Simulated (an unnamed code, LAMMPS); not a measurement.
**A ladder of settings on liquid propylene carbonate at 300 K (182 atoms)**

Aim: see how far forces, energy, pressure and gap of liquid propylene carbonate at 300 K (182 atoms) move when the settings change, and what each change costs. A setting counts as converged where the r.m.s. difference of forces stays under 1 % of the r.m.s. force.

Main program and level: unnamed code; Kohn-Sham DFT, PBE+D3(BJ), PAW (set soft_2), plane waves.

Report form: the programs' logs are mostly left out.

### 1. Starting point

The cell holds 182 atoms: 56 C, 42 O and 84 H. Its edges and angles: a = 12.549 Å, b = 12.549 Å, c = 12.549 Å, α = 90.0°, β = 90.0°, γ = 90.0°. 14 propylene carbonate placed at random, at 1.2 g/cm³; overlaps pushed apart, then 10 ps at 400 K with MMFF94 bonds, angles, torsions, charges and radii (Halgren, J. Comput. Chem. 17, 490 (1996)) in harmonic and 12-6 forms. Snapshot after 20 ps at 300 K and fixed volume. The starting density is a measured one.

Before any run, some limits are plain. The network of contacts between molecules at the start is that of the classical potential that made the cell, and needn't be the one that DFT or experiment would give. Sampling is at Γ alone, for a cell whose shortest periodic width is 13 Å.

### 2. Making the structure

A classical potential supplies the starting structure, since it reaches far longer times than DFT.

This step: classical MD, MMFF94 bonds, angles, torsions, charges and radii (Halgren, J. Comput. Chem. 17, 490 (1996)) in harmonic and 12-6 forms (LAMMPS 22 Jul 2025 - Update 4).

in.lmp reads:

```
# liquid propylene carbonate
units real
atom_style full
boundary p p p
bond_style harmonic
angle_style harmonic
dihedral_style opls
improper_style harmonic
special_bonds lj 0 0 0.5 coul 0 0 0.75
read_data data.lmp
neigh_modify delay 0 every 1 check yes one 4000
comm_modify cutoff 12.0
timestep 0.5
thermo_style custom step time temp pe press density
thermo_modify norm yes
# push overlapping molecules apart
pair_style soft 2.6
pair_coeff * * 0.0
variable a equal ramp(1,60)
fix ad all adapt 1 pair soft a * * v_a
velocity all create 400 748881 mom yes dist gaussian
fix lim all nve/limit 0.03
fix lan all langevin 400 400 50 748882 zero yes
thermo 1000
run 3000 post no
unfix ad
pair_style lj/cut/coul/long 9.0
pair_modify mix arithmetic tail yes
pair_coeff 1 1 0.0678 3.3680   # C
pair_coeff 2 2 0.0763 3.0430   # O
pair_coeff 3 3 0.0678 3.4070   # C
pair_coeff 4 4 0.0763 2.9870   # O
pair_coeff 5 5 0.0216 2.5400   # H
kspace_style pppm 1.0e-4
# [... 17 lines left out ...]
compute msd all msd com yes
thermo 5000
fix md all nvt temp 300 300 100
run 20000 post no
print "== T300: mean square displacement over the hold $(c_msd[4]:%.2f) A^2"
unfix md
uncompute msd
write_dump all custom T300.dump id type xs ys zs modify sort id
```

Launch:

```console
$ lmp -in in.lmp -log none -nocite
```

The input also reads data.lmp (atoms, bonds and types; not printed here).

### 3. Plane-wave single point

This run is the reference for what follows, at a cutoff of 420 eV.

input.yaml reads:

```yaml
crystal:
  lattice:
    - [12.54886, 0.0, 0.0]
    - [0.0, 12.54886, 0.0]
    - [0.0, 0.0, 12.54886]
  atoms:
    - { symbol: C, position: [0.46356, 0.52624, 0.62885] }
    - { symbol: C, position: [0.54246, 0.62449, 0.63121] }
    - { symbol: C, position: [0.48196, 0.71938, 0.65716] }
    - { symbol: O, position: [0.44224, 0.7551, 0.56037] }
    - { symbol: C, position: [0.509, 0.72237, 0.48339] }
    - { symbol: O, position: [0.5108, 0.75285, 0.39278] }
    - { symbol: O, position: [0.57626, 0.64874, 0.52929] }
    - { symbol: H, position: [0.49466, 0.46147, 0.57904] }
    - { symbol: H, position: [0.45408, 0.49663, 0.7097] }
    - { symbol: H, position: [0.38427, 0.55715, 0.594] }
    - { symbol: H, position: [0.60761, 0.61272, 0.68771] }
    - { symbol: H, position: [0.41262, 0.70815, 0.71376] }
    - { symbol: H, position: [0.53038, 0.78224, 0.68175] }
    - { symbol: C, position: [0.73216, 0.19028, 0.8314] }
    - { symbol: C, position: [0.64604, 0.15646, 0.90909] }
    - { symbol: C, position: [0.57945, 0.24692, 0.95469] }
    - { symbol: O, position: [0.64341, 0.27744, 0.0414] }
    - { symbol: C, position: [0.71236, 0.19242, 0.06915] }
    - { symbol: O, position: [0.77843, 0.19605, 0.14136] }
    - { symbol: O, position: [0.69423, 0.11152, 0.0002] }
    - { symbol: H, position: [0.78902, 0.22473, 0.88104] }
    - { symbol: H, position: [0.77316, 0.12514, 0.79124] }
    - { symbol: H, position: [0.70275, 0.24941, 0.77649] }
    - { symbol: H, position: [0.6036, 0.09386, 0.86734] }
    - { symbol: H, position: [0.57008, 0.3172, 0.90477] }
    - { symbol: H, position: [0.50126, 0.2267, 0.99085] }
    - { symbol: C, position: [0.26318, 0.69393, 0.8834] }
    - { symbol: C, position: [0.32945, 0.59494, 0.90043] }
    - { symbol: C, position: [0.35452, 0.57182, 0.01586] }
    - { symbol: O, position: [0.4531, 0.51466, 0.01075] }
    - { symbol: C, position: [0.50344, 0.54512, 0.91766] }
    - { symbol: O, position: [0.59447, 0.52194, 0.89262] }
    [... 144 atom lines left out ...]
    - { symbol: H, position: [0.9768, 0.25557, 0.1931] }
    - { symbol: H, position: [0.93705, 0.27368, 0.32122] }
    - { symbol: H, position: [0.06554, 0.28454, 0.29654] }
    - { symbol: H, position: [0.08339, 0.09246, 0.25096] }
    - { symbol: H, position: [0.84454, 0.08796, 0.28529] }
    - { symbol: H, position: [0.90482, 0.04214, 0.16639] }
kpoints:
  mp_grid: { grid: [1, 1, 1] }
hamiltonian:
  xc: pbe
  dispersion: d3bj
scf:
  occupations: { method: fixed }
output:
  forces: true
  stress: true
  populations: true
  dos:
    method: { smearing: { sigma: 0.1 } }
    de: 0.1
    projected: { site_lists: { C: [C], H: [H], O: [O] } }
  eigenvalues: true
  write_density: true
  write_potential: true
  volumetric_format: npy
```

Launch:

```console
$ dft run input.yaml --threads 8 --pin off --max-ram 15872MiB --backend cpu --events-out ev --progress --plain --runs-dir out
```

Wall time 34 s (8 threads of Intel Xeon at 2.70GHz, shared host); peak memory 2.8 GiB.

The program notes that the exchange-correlation potential is rough where the density is thin.

Numbers from this run:

```yaml
free_energy: -39207.8611 eV
free_energy_per_atom: -215.4278 eV/atom
scf_cycles: 11
pressure: 2.621 GPa
r_m_s_force_component: 1.041 eV/Å
longest_force: 5.255 eV/Å
fermi_energy: -1.215 eV
spacing_of_highest_filled_and_lowest_empty_level: 5.246 eV
spilling_of_the_projection: 0.01315
```

The r.m.s. force component of 1.0 eV/Å and the pressure of 2.6 GPa set the scale for the differences below.

### 4. Support functions low

With localised support functions most steps grow linearly with size, though the diagonalisation grows faster unless the density matrix is cut; this run measures error and cost at this size.

This step: Kohn-Sham DFT, PBE+D3(BJ), PAW (set soft_2), localised support functions (low) (unnamed code).

input.yaml, the sections that differ from step 3:

```yaml
scf:
  occupations: { method: fixed }
  eigensolver: { kind: { support_functions: { accuracy: low } } }
  max_iter: 150
output:
  forces: true
  stress: true
  populations: true
  dos:
    method: { smearing: { sigma: 0.15 } }
    de: 0.1
    projected: { site_lists: { C: [C], H: [H], O: [O] } }
  eigenvalues: true
# crystal, kpoints, hamiltonian: as in step 3
```

Elapsed: 2.9 min, on 8 threads; peak memory 3.8 GiB; 21 min of CPU time.

The program notes that the band table was not solved further than the SCF left it and it switched symmetry off.

Keys that differ from the reference: support_functions.accuracy = "low" and scf.max_iter = 150.

Forces differ from the reference by 6.3 meV/Å r.m.s., 0.60 % of their size, within a tolerance of 1 %; the energy by -4.7 meV/atom and the pressure by -0.029 GPa. It took 2.9 min and 13 cycles; the reference's time can't be set against it, since the two runs asked for unlike analyses.

### 5. Cutoff 250 eV

A lower cutoff means fewer plane waves; the question is what that does to the forces. It goes from 420 to 250 eV.

This step: Kohn-Sham DFT, PBE+D3(BJ), PAW (set soft_2), plane waves (unnamed code).

input.yaml, the sections that differ from step 4:

```yaml
scf:
  occupations: { method: fixed }
output:
  forces: true
  stress: true
  populations: true
  dos:
    method: { smearing: { sigma: 0.08 } }
    de: 0.1
    projected: { site_lists: { C: [C], H: [H], O: [O] } }
  eigenvalues: true
basis:
  ecutwfc: "250 eV"
# crystal, kpoints, hamiltonian: as in step 4
```

Wall time 19 s (8 threads); peak memory 1.6 GiB.

The program notes that the cutoff lies under the one recommended for these potentials.

Forces differ from the reference by 314 meV/Å r.m.s., 30 % of their size, far over a tolerance of 1 %; the energy by +642 meV/atom and the pressure by +2.3 GPa. The setting is coarser than the default on purpose.

### 6. Charge +1 (smearing 0.025 eV, spin polarised)

One electron is taken out with the atoms held, which probes the frontier levels; spin is allowed. Besides, the occupations change to fermi-dirac smearing of 0.025 eV.

input.yaml, the sections that differ from step 5:

```yaml
total_charge: 1
scf:
  occupations: { method: fermi_dirac, width: 0.025 }
  lower_state_search: "off"
output:
  forces: true
  stress: true
  populations: true
  dos:
    method: { smearing: { sigma: 0.1 } }
    de: 0.1
    projected: { site_lists: { C: [C], H: [H], O: [O] } }
  eigenvalues: true
  write_density: true
  write_potential: true
  volumetric_format: npy
magnetization:
  spin_polarized: true
# crystal, kpoints, hamiltonian: as in step 5
# basis: removed
```

Elapsed: 2.7 min, on 8 threads; peak memory 4.8 GiB.

The program notes that spin was on with no starting moments.

Keys that differ from the reference: magnetization.spin_polarized = true, scf.lower_state_search = "off", scf.occupations.method = "fermi_dirac", scf.occupations.width = 0.025 and total_charge = 1.

Forces differ from the reference by 97 meV/Å r.m.s., 9.3 % of their size. It took 4.8 times the reference's time (shared host, so rough). The charged cell sits on a uniform background, and 7 levels, counted over both spins, are partly filled, with a moment of 0.93 μB; smearing, self-interaction or a start without moments can each leave the charge so.

Numbers from this run:

- free energy: -39206.5556 eV
- free energy per atom: -215.4206 eV/atom
- SCF cycles: 53
- pressure: 2.717 GPa
- r.m.s. force component: 1.013 eV/Å
- longest force: 4.416 eV/Å
- Fermi energy: -1.43 eV
- levels partly filled by over 2 per cent: 7
- total moment: 0.9258 μB
- absolute moment: 1.018 μB
- spilling of the projection: 0.01318

Length of the force by element and coordination:

```csv
element,coordination,atoms,mean length of the force (eV/Å),spread,least,most
C,all,56,2.08,1.06,0.440,4.42
C,3,14,2.20,1.21,0.497,4.42
C,4,42,2.05,1.00,0.440,4.01
H,all,84,0.946,0.559,0.109,3.59
O,all,42,1.72,0.808,0.286,3.37
O,1,14,1.39,0.939,0.286,3.37
O,2,28,1.89,0.674,0.491,3.29
```

Löwdin charges by element and coordination (they lack the spilled electrons, 0.040 e an atom on average):

```csv
element,coordination,atoms,mean charge (e),spread,least,most
C,all,56,0.0726,0.422,-0.499,0.724
C,3,14,0.709,0.01,0.686,0.724
C,4,42,-0.140,0.240,-0.499,0.129
H,all,84,0.204,0.0181,0.159,0.259
O,all,42,-0.305,0.059,-0.414,-0.224
O,1,14,-0.384,0.0224,-0.414,-0.334
O,2,28,-0.266,0.0193,-0.302,-0.224
```

States in the cell by windows of 1 eV, zero at the Fermi level; the larger projections on atomic orbitals stand beside the total:

```
from (eV)  to (eV)  total up  total down   O p   C p   H s   C s  O s
      -18      -14       0.0         0.0   0.0   0.0   0.0   0.0  0.0
      -14      -13      13.1        12.9   3.3   2.9   4.0  14.1  1.5
      -13      -12       0.9         1.1   0.3   0.2   0.3   1.1  0.1
      -12      -11       3.3         3.2   1.2   1.2   1.3   2.6  0.1
      -11      -10      10.7        10.8   3.8   3.7   4.4   8.6  0.5
      -10       -9      13.5        13.4   8.8   6.8   4.3   6.2  0.4
       -9       -8      14.5        14.6  11.1   9.2   1.0   3.0  4.4
       -8       -7       4.2         4.1   2.5   4.2   1.1   0.2  0.1
       -7       -6      16.4        16.2  11.0  13.9   4.4   1.1  1.6
       -6       -5      19.4        19.5  12.2  15.5   6.2   2.4  2.0
       -5       -4      26.6        26.2  22.2  18.8   6.1   0.7  4.1
       -4       -3      28.1        28.5  16.8  27.1   9.6   0.4  1.8
       -3       -2      31.0        31.1  26.3  21.6  11.2   0.5  1.8
       -2       -1      15.9        15.6   9.2  14.7   6.1   0.4  0.7
       -1        0      40.5        40.3  62.9  10.1   6.3   0.3  0.4
        0        1       0.0         0.6   0.5   0.1   0.0   0.0  0.0
        1        5       0.0         0.0   0.0   0.0   0.0   0.0  0.0
```

Between -24 and -18 eV lie 84 more states.

The levels nearest the highest filled one (over half full), pooled over k-points and spins:

| level less the highest filled one (eV) | occupation |
| --- | --- |
| -0.071 | 0.974 |
| -0.0451 | 0.931 |
| -0.0332 | 0.893 |
| -0.015 | 0.801 |
| -0.0129 | 0.787 |
| 0 | 0.689 |
| 5.42 | 0 |
| 5.43 | 0 |
| 5.57 | 0 |
| 5.58 | 0 |
| 5.64 | 0 |
| 5.65 | 0 |

Spin density in the ac plane at fractional y = 0.184, with atoms of C and O and H within 0.2 Å of it.

Ten even steps from '0' (0.00 e/Å³) to '9' (0.11 e/Å³), each cell a mean:
```
00000000000000000000000000000000000
00000000000000000000000000000000000
00000000000000000000000000000000000
00000000000000000000000000000000000
00000000000000000000000000000000000
00000000000000000000000000000000000
00000000000000000033000000000000121
00000000000000000393000000000000121
00000000000000000131000000000000001
00000000000000000000000000000000000
00000000000000000000000000000000000
00000000000000000000000000000000000
00000000000000000000000000000000000
00000000000000000000000000000000000
00000000000000000000000000000000000
00000000000000010000000000000000000
00000000010000000000000000000000000
00000000000000000000000000000000000
00000000000000000000000000000000000
00000000000000000000000000000000000
00000000000000000000000000000000000
00000000000000000000000000000000000
00000000000000000000000000000000000
00000000000000000000000000000000000
```
Columns run along a (12.5 Å), rows up along c (12.5 Å). Atoms in or near the plane, at fractional coordinates: C at (0.73, 0.83), C at (0.71, 0.07), O at (0.78, 0.14), H at (0.75, 0.43), H at (0.62, 0.50), H at (0.98, 0.91), H at (0.12, 0.95), O at (0.44, 0.36), H at (0.46, 0.21), C at (0.26, 0.71), C at (0.44, 0.72), O at (0.53, 0.69), H at (0.31, 0.87).

Valence density in the ac plane at fractional y = 0.184, with atoms of C and O and H within 0.2 Å of it. It is the smooth field of the valence electrons, not physical close to the nuclei.

Ten steps, logarithmic in the rise over the least value, from '0' (0.0 e/Å³) to '9' (6.1 e/Å³), each cell a mean:
```
66666420000000012344555544210000135
76666420012210001234567654322100246
54332100135531000012456766554200135
21100001257642110001234577764200011
00000012356543332211112467764200000
10000124566544565554311244442101222
42000246777656777888631111110013576
63100135666677667899631000000025798
52100134444555433566420000000125777
21001233221222111122100000000013444
10000232110000000000122210000012332
10000011000000000001356543210012332
10000000000111111001357766531001221
11000000012333454311246667752000011
22100000123556898621235554431000011
43210001356656898621134432100000123
65420013688754565310011110000001246
65421013688743454310000000000001246
43210001345432456420000001333111134
21000000112111244310000124787420112
00000000112110011100001246999621000
11100000122210000000013567886410001
34311000112100000111124577653100012
55443210000000002333333566421000013
```
Columns run along a (12.5 Å), rows up along c (12.5 Å). Atoms in or near the plane, at fractional coordinates: C at (0.73, 0.83), C at (0.71, 0.07), O at (0.78, 0.14), H at (0.75, 0.43), H at (0.62, 0.50), H at (0.98, 0.91), H at (0.12, 0.95), O at (0.44, 0.36), H at (0.46, 0.21), C at (0.26, 0.71), C at (0.44, 0.72), O at (0.53, 0.69), H at (0.31, 0.87).

### 7. Spin polarised

Spin is switched on, but no starting moments are typed.

input.yaml, the sections that differ from step 6:

```yaml
scf:
  occupations: { method: fixed }
  lower_state_search: "off"
output:
  forces: true
  stress: true
  populations: intrinsic
  dos:
    method: { smearing: { sigma: 0.1 } }
    de: 0.1
    projected: { site_lists: { C: [C], H: [H], O: [O] } }
  eigenvalues: true
# crystal, kpoints, hamiltonian, magnetization: as in step 6
# total_charge: removed
```

The job ended after 37 s (8 threads; peak memory 3.3 GiB).

Keys that differ from the reference: magnetization.spin_polarized = true and scf.lower_state_search = "off".

Forces differ from the reference by 0.012 meV/Å r.m.s., 0.0012 % of their size. The run ended on the unpolarised solution; from a start without moments that doesn't show that none is preferred.

The run gave:

| Quantity | Value |
| --- | --- |
| free energy | -39207.8611 eV |
| free energy per atom | -215.4278 eV/atom |
| SCF cycles | 13 |
| pressure | 2.621 GPa |
| r.m.s. force component | 1.041 eV/Å |
| longest force | 5.255 eV/Å |
| Fermi energy | -1.215 eV |
| gap (highest filled to lowest empty level) | 5.246 eV |

Length of the force by element and coordination:

| element | coordination | atoms | mean length of the force (eV/Å) | spread | least | most |
| --- | --- | --- | --- | --- | --- | --- |
| C | all | 56 | 2.17 | 1.12 | 0.443 | 5.26 |
| C | 3 | 14 | 2.49 | 1.36 | 0.883 | 5.26 |
| C | 4 | 42 | 2.06 | 1.00 | 0.443 | 4.01 |
| H | all | 84 | 0.946 | 0.557 | 0.103 | 3.58 |
| O | all | 42 | 1.75 | 0.829 | 0.405 | 3.80 |
| O | 1 | 14 | 1.48 | 1.02 | 0.405 | 3.80 |
| O | 2 | 28 | 1.88 | 0.680 | 0.605 | 3.15 |

Intrinsic-atomic-orbital charges by element and coordination:

```csv
element,coordination,atoms,mean charge (e),spread,least,most
C,all,56,0.0068,0.428,-0.574,0.666
C,3,14,0.652,0.0086,0.635,0.666
C,4,42,-0.208,0.244,-0.574,0.0697
H,all,84,0.187,0.0173,0.141,0.240
O,all,42,-0.384,0.0699,-0.499,-0.292
O,1,14,-0.479,0.019,-0.499,-0.427
O,2,28,-0.336,0.0188,-0.370,-0.292
```

Density of states as counts of states in windows of 1 eV (from the Fermi level), total and the larger projections:

| from (eV) | to (eV) | total up | total down | O p | C p | H s | O s |
| --- | --- | --- | --- | --- | --- | --- | --- |
| -10 | -9 | 13.3 | 13.3 | 8.7 | 6.9 | 4.0 | 0.6 |
| -9 | -8 | 13.2 | 13.2 | 10.2 | 8.4 | 0.8 | 4.1 |
| -8 | -7 | 7.1 | 7.1 | 4.3 | 7.0 | 1.9 | 0.3 |
| -7 | -6 | 16.7 | 16.7 | 11.3 | 13.7 | 4.6 | 1.9 |
| -6 | -5 | 17.3 | 17.3 | 10.6 | 14.3 | 5.5 | 1.5 |
| -5 | -4 | 28.8 | 28.8 | 23.0 | 21.8 | 7.1 | 4.1 |
| -4 | -3 | 29.7 | 29.7 | 18.8 | 26.8 | 10.5 | 2.0 |
| -3 | -2 | 30.1 | 30.1 | 24.7 | 21.8 | 10.8 | 1.7 |
| -2 | -1 | 16.3 | 16.3 | 14.3 | 11.9 | 5.1 | 0.6 |
| -1 | 0 | 34.0 | 34.0 | 53.4 | 8.2 | 5.1 | 0.4 |
| 0 | 1 | 2.0 | 2.0 | 3.2 | 0.5 | 0.2 | 0.0 |
| 1 | 5 | 0.0 | 0.0 | 0.0 | 0.0 | 0.0 | 0.0 |

With fixed occupations the program's Fermi level is the highest filled level; weight inside the gap is the broadening of levels at its edges.

Between -24 and -10 eV lie 143 more states.

The levels nearest the highest filled one (over half full), pooled over k-points and spins:

```
level less the highest filled one (eV)  occupation
                               -0.0196           1
                               -0.0196           1
                               -0.0059           1
                               -0.0059           1
                                     0           1
                                     0           1
                                  5.25           0
                                  5.25           0
                                  5.36           0
                                  5.36           0
                                  5.41           0
                                  5.41           0
```

(Continued in part 2 of 2.)

[Logs are printed without paths, hosts, clocks, repeated set-up lines and the standing remarks that a program may print on its own settings, such as how far it seeks lower states.]

[Hosts, paths, dates, database ids (printed as entryN), source tags and the programs' standing remarks are cut or masked in the printed files.]

[The MMFF94 radii named for the starting cell were scaled by 0.96; in molecules described by MMFF94, hydrogen bound to N, O or S took a small fixed 12-6 site in their place.]
